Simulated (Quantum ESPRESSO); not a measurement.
# SiC (Moissanite 3C): phonons by level of theory, part 5 of 5

Aim: how far do the phonons of SiC (Moissanite 3C) hang on the functional and the potentials?

Quantum ESPRESSO 7.5; DFT LDA, scalar-relativistic, plane waves, PseudoDojo norm-conserving pseudopotentials.

So far. Step 15 (Linear response at Γ, Wu-Cohen GGA, GBRV ultrasoft): The acoustic modes at Γ come out as far as 1.5 cm⁻¹ from zero, where they should vanish, a small numerical error; the Born charges miss their sum rule by 0.0024 e, which is good. Step 16 (Modes with the sum rule, Wu-Cohen GGA, GBRV ultrasoft): With Wu-Cohen GGA and GBRV ultrasoft the highest optical mode lies at 785 cm⁻¹, -1.7 % from the first level, in a cell 2.8 % larger.

**21. Zone-centre response, PBE+D3(BJ), GBRV ultrasoft**

Level of this step: DFT PBE+D3(BJ), scalar-relativistic, plane waves, GBRV ultrasoft pseudopotentials (Quantum ESPRESSO).

It starts from a fresh copy of the ground state of step 19.

Contents of ph.in:

```
phonons
&inputph
   prefix = 'x'
   outdir = './tmp'
   fildyn = 'g.dyn'
   tr2_ph = 1.0d-18
   epsil = .true.
/
0.000000000000 0.000000000000 0.000000000000
```

On the command line:

```sh
$ OMP_NUM_THREADS=1 mpirun -n 4 ph.x -nk 4 -in ph.in > ph.out
```

Output:

```text
[banners, grids, parts of the stress and lines that vanish by symmetry left out]
[banner, memory and clock lines left out]
Program PHONON v.7.5

[...]
Exchange-correlation= PBE
                           (   1   4   3   4   0   0   0)
[...]
kinetic-energy cut-off    =      45.0000  Ry
     charge density cut-off    =     270.0000  Ry
     convergence threshold     =      1.0E-18
[...]
Exchange-correlation= PBE
                           (   1   4   3   4   0   0   0)
[...]
q = (   0.0000000   0.0000000   0.0000000 )
     25 Sym.Ops. (with q -> -q+G )
     G cutoff =  230.8253  (  10417 G-vectors)     FFT grid: ( 32, 32, 32)
     G cutoff =  153.8835  (   5673 G-vectors)  smooth grid: ( 25, 25, 25)
     number of k points=    72
[...]
Mode symmetry, T_d (-43m)  point group:
[...]
Dielectric constant
[...]
End of electric fields calculation
          Dielectric constant in cartesian axis
[...]
Ey  (        0.00000        2.72344        0.00000 )
      Ez  (        0.00000        0.00000        2.72344 )
           atom    2  C     Mean Z*:       -2.72562
      Ex  (       -2.72562        0.00000        0.00000 )
      Ey  (        0.00000       -2.72562        0.00000 )
      Ez  (       -0.00000        0.00000       -2.72562 )
          Effective charges Sum: Mean:       -0.00218
[...]
Effective charges (d Force / dE) in cartesian axis with asr applied:
           atom    1  Si    Mean Z*:        2.72453
[...]
atom    2  C     Mean Z*:       -2.72453
[...]
q = (    0.000000000   0.000000000   0.000000000 )
[...]
freq (    1) =       0.063249 [THz] =       2.109767 [cm-1]
     freq (    2) =       0.063249 [THz] =       2.109767 [cm-1]
     freq (    3) =       0.063249 [THz] =       2.109767 [cm-1]
     freq (    4) =      23.825085 [THz] =     794.719305 [cm-1]
     freq (    5) =      23.825085 [THz] =     794.719305 [cm-1]
     freq (    6) =      23.825085 [THz] =     794.719305 [cm-1]
[...]
Mode symmetry, T_d (-43m)  point group:
     freq (   1-   3) =          2.1  [cm-1]   --> T_2  G_15 P_4   I+R
     freq (   4-   6) =        794.7  [cm-1]   --> T_2  G_15 P_4   I+R
```

Run time: 19 s. Hardware: 4 MPI ranks of AMD EPYC 7B13 (Zen 3), shared host.

Read from the output:

```yaml
miss_of_the_charge_sum_rule: 0.002180 e
largest_acoustic_frequency_at_the_zone_centre_before_the_sum_rule: 2.11 cm⁻¹
highest_optical_zone_centre_mode_no_lo_to_term: 794.7 cm⁻¹
lowest_optical_zone_centre_mode: 794.7 cm⁻¹
mean_high_frequency_dielectric_constant: 6.932
largest_born_charge_in_size_third_of_the_trace: 2.726 e
```

Born charge (rows field, columns displacement), before the sum rule (e), principal values of the symmetric part by kind of site:

```
atom  atoms with these values    low  middle   high   mean
 Si1                        1   2.72    2.72   2.72   2.72
  C2                        1  -2.73   -2.73  -2.73  -2.73
```

In full for Si1:

```
2.72 0.00 0.00
0.00 2.72 0.00
0.00 0.00 2.72
```

The acoustic modes at Γ come out as far as 2.1 cm⁻¹ from zero, where they should vanish, a small numerical error; the Born charges miss their sum rule by 0.0022 e, which is good.

**22. Modes with the sum rule, PBE+D3(BJ), GBRV ultrasoft**

Contents of dynmat.in:

```
&input
   fildyn = 'g.dyn'
   asr = 'simple'
   fileig = 'dynmat.eig'
   lperm = .true.
/
```

On the command line:

```sh
$ dynmat.x -in dynmat.in > dynmat.out
```

Output:

```text
[banners, grids, parts of the stress and lines that vanish by symmetry left out]
[banner, memory and clock lines left out]
Program DYNMAT v.7.5

     Reading Dynamical Matrix from file g.dyn
     ...Force constants read
     ...epsilon and Z* read
     A direction for q was not specified:TO-LO splitting will be absent

     Polarizability (A^3 units)
     multiply by 0.335878 for Clausius-Mossotti correction
         9.698085    0.000000    0.000000
         0.000000    9.698085    0.000000
[...]
IR activities are in (D/A)^2/amu units

# mode   [cm-1]    [THz]      IR
    1     -0.00   -0.0000    0.0000
    2     -0.00   -0.0000    0.0000
    3      0.00    0.0000    0.0000
    4    794.70   23.8246   20.3563
    5    794.70   23.8246   20.3563
    6    794.70   23.8246   20.3563

Electronic dielectric permittivity tensor (relative, adimensional)
[...]
... with zone-center polar mode contributions
[...]
-0.000000   10.277885    0.000000
         0.000000    0.000000   10.277885
```

It took 0.59 s on 1 thread.

Read from the output:

```
mean static dielectric constant : 10.28
```

Unit eigenvectors of the mass-weighted matrix after the sum rule; no LO-TO term. The modes at Γ (shares of kinetic energy by element, %):

```
mode  frequency (cm⁻¹)  symmetry  Si %  C %
   1               0.0  acoustic    70   30
   2               0.0  acoustic    70   30
   3               0.0  acoustic    70   30
   4             794.7        T2    30   70
   5             794.7        T2    30   70
   6             794.7        T2    30   70
```

With PBE+D3(BJ) and GBRV ultrasoft the highest optical mode lies at 795 cm⁻¹, -0.4 % from the first level, in a cell 1.5 % larger.

**23. Check by a frozen phonon, PBE+D3(BJ), GBRV ultrasoft**

The atoms are moved along one mode, by 0.015 Å at most in any Cartesian component, and the restoring forces give its frequency without the response code: a check of the response kernel of this functional.

Contents of frozen.in:

```
&control
   calculation = 'scf'
   prefix = 'x'
   outdir = './tmp'
   pseudo_dir = './pseudo'
   tprnfor = .true.
/
&system
   ibrav = 0
   nat = 2
   ntyp = 2
   ecutwfc = 45.0
   ecutrho = 270.0
   occupations = 'fixed'
   nbnd = 6
   vdw_corr = 'grimme-d3'
   dftd3_version = 4
   dftd3_threebody = .false.
/
&electrons
   conv_thr = 1.0d-11
   mixing_beta = 0.7
   electron_maxstep = 100
/
ATOMIC_SPECIES
 Si     28.0850  Si.upf
 C      12.0110  C.upf
CELL_PARAMETERS angstrom
    -2.173831300    0.000000000    2.173831300
     0.000000000    2.173831300    2.173831300
    -2.173831300    2.173831300    0.000000000
ATOMIC_POSITIONS crystal
 Si     0.001475502  -0.001475502  -0.001475502
 C      0.246549870   0.253450130   0.253450130
K_POINTS automatic
 12 12 12 0 0 0
```

On the command line:

```sh
$ OMP_NUM_THREADS=1 mpirun -n 4 pw.x -nk 4 -in frozen.in > frozen.out
```

Output:

```text
[banners, grids, parts of the stress and lines that vanish by symmetry left out]
[banner, memory and clock lines left out]
Program PWSCF v.7.5

[...]
kinetic-energy cutoff     =      45.0000  Ry
     charge density cutoff     =     270.0000  Ry
     scf convergence threshold =      1.0E-11
[...]
Exchange-correlation= SLA  PW   PBE  PBE
                           (   1   4   3   4   0   0   0)
[...]
4 Sym. Ops. (no inversion) found
[...]
number of k points=   280
[...]
c_bands:  1 eigenvalues not converged
[...]
End of self-consistent calculation
[...]
highest occupied, lowest unoccupied level (ev):     9.6476   10.9085
!    total energy              =     -21.16124297 Ry
[...]
convergence has been achieved in  11 iterations
[...]
atom    1 type  1   force =    -0.00000000    0.01626475   -0.00000000
     atom    2 type  2   force =     0.00000000   -0.01626475    0.00000000
     Total force =     0.023002     Total SCF correction =     0.000000

     XML data file, charge density, pseudopotentials, collected wavefunctions
```

Wall time 5 s (4 MPI ranks); 19 s of CPU time.

Numbers from this step:

```yaml
gap_on_the_k_mesh: 1.261 eV
frequency_from_the_forces: 794.5 cm⁻¹
frequency_from_linear_response: 794.7 cm⁻¹
```

The forces give 794.5 cm⁻¹ against 794.7 cm⁻¹ from linear response after the sum rule.

**24. The ladder**

Simple sum rule. Levels:

```
  functional                  potentials  ecutwfc (Ry)    k mesh  volume (Å³/atom)  pressure (GPa)  gap (eV)  optical mode 1 (cm⁻¹)  optical mode 2 (cm⁻¹)  optical mode 3 (cm⁻¹)  mean ε∞  CPU time (s)
         LDA  PseudoDojo norm-conserving            82  12x12x12             10.12           -0.07     1.311                  798.1                  798.1                  798.1    6.879         161.8
         PBE  PseudoDojo norm-conserving            82  12x12x12              10.5           -0.07     1.376                    777                    777                    777    6.965         180.4
Wu-Cohen GGA              GBRV ultrasoft            45  12x12x12              10.4           -0.09     1.261                  784.6                  784.6                  784.6    7.071          77.2
  PBE+D3(BJ)              GBRV ultrasoft            45  12x12x12             10.27           -0.09     1.363                  794.7                  794.7                  794.7    6.932          85.9
```

**25. Results**

| Quantity | Value |
| --- | --- |
| space group after relaxation | F-43m |
| volume per atom | 10.1 Å³ |
| gap on the k-mesh | 1.31 eV |
| highest optical zone-centre mode (no LO-TO term) | 798.1 cm⁻¹ |
| highest mode moved by the LO-TO term | 973.9 cm⁻¹ |
| mean high-frequency dielectric constant | 6.88 |
| largest Born charge in size (third of the trace) | 2.72 e |
| mean static dielectric constant | 10.2 |
| imaginary optical modes at the zone centre, first level (no q mesh in this session) | none |
| highest listed optical mode, LDA with PseudoDojo NC | 798.1 cm⁻¹ |
| highest listed optical mode, PBE with PseudoDojo NC | 777.0 cm⁻¹ |
| highest listed optical mode, Wu-Cohen GGA with GBRV ultrasoft | 784.6 cm⁻¹ |
| highest listed optical mode, PBE+D3(BJ) with GBRV ultrasoft | 794.7 cm⁻¹ |

Counted from their means, the levels span 3.7 % in volume and 2.7 % in the highest listed mode. Levels with a larger cell give a softer mode. At the LDA level the optical modes of SiC (Moissanite 3C) at the zone centre (no LO-TO term) lie at 798 cm⁻¹. Along the directions run, the highest mode that the macroscopic field moves lies at 974 cm⁻¹. Lattice motion raises the mean dielectric constant from 6.879 to 10.24. The Lyddane-Sachs-Teller relation holds: (ωLO/ωTO)² is 1.49 and ε₀/ε∞ is 1.49. These are harmonic frequencies at zero temperature: anharmonic shifts and linewidths and thermal expansion are left out.

Computed beside measured:

| quantity | measured | LDA PseudoDojo norm-conserving, Quantum ESPRESSO | PBE PseudoDojo norm-conserving, Quantum ESPRESSO | Wu-Cohen GBRV ultrasoft, Quantum ESPRESSO | PBE D3(BJ) GBRV ultrasoft, Quantum ESPRESSO |
| --- | --- | --- | --- | --- | --- |
| lattice constant a (Å) | 4.357 | 4.326 (-0.7 %) | 4.380 (+0.5 %) | 4.365 (+0.2 %) | 4.348 (-0.2 %) |
| ε∞ (mean of the tensor) | 6.49 | 6.88 (+6.0 %) | 6.96 (+7.3 %) | 7.07 (+8.9 %) | 6.93 (+6.8 %) |
| Raman mode, TO at Gamma (degenerate … (cm⁻¹) | 796 | 798 (+0.3 %) | 777 (-2.4 %) | 785 (-1.4 %) | 795 (-0.2 %) |
| infrared mode, TO at Gamma (cm⁻¹) | 797.5 | 798 (+0.1 %) | 777 (-2.6 %) | 785 (-1.6 %) | 795 (-0.4 %) |

Measured values from arxiv:1210.3244 (2012), arxiv:astro-ph/9903031 (1999), arxiv:cond-mat/0701342 (2007) and arxiv:0803.1210 (2008).

**Verdict.** The lattice constant a is off by -0.7 % at LDA PseudoDojo norm-conserving, Quantum ESPRESSO: fair agreement. Of the levels listed, nearest comes Wu-Cohen GBRV ultrasoft, Quantum ESPRESSO (+0.2 %). The ε∞ is off by +6.0 % at LDA PseudoDojo norm-conserving, Quantum ESPRESSO: good agreement. The Raman mode is off by +0.3 % at LDA PseudoDojo norm-conserving, Quantum ESPRESSO: good agreement. Of the levels listed, nearest comes PBE D3(BJ) GBRV ultrasoft, Quantum ESPRESSO (-0.2 %). The infrared mode is off by +0.1 % at LDA PseudoDojo norm-conserving, Quantum ESPRESSO: good agreement. The grades are ours: good and fair within 0.7 and 1.5 % for the lattice constant a, 7 and 18 % for the ε∞, 3 and 7 % for the Raman mode and 3 and 7 % for the infrared mode. For lattice constants, Raman mode and infrared mode the calculation has a static lattice, without zero-point motion or thermal expansion (measured at up to 300 K).

[Host names and launcher messages were left out of these logs when they were recorded.]

[Logs are printed without paths, hosts, clocks, repeated set-up lines and the standing remarks that a program may print on its own settings, such as how far it seeks lower states.]

[Hosts, paths, dates, database ids (printed as entryN), source tags and the programs' standing remarks are cut or masked in the printed files.]
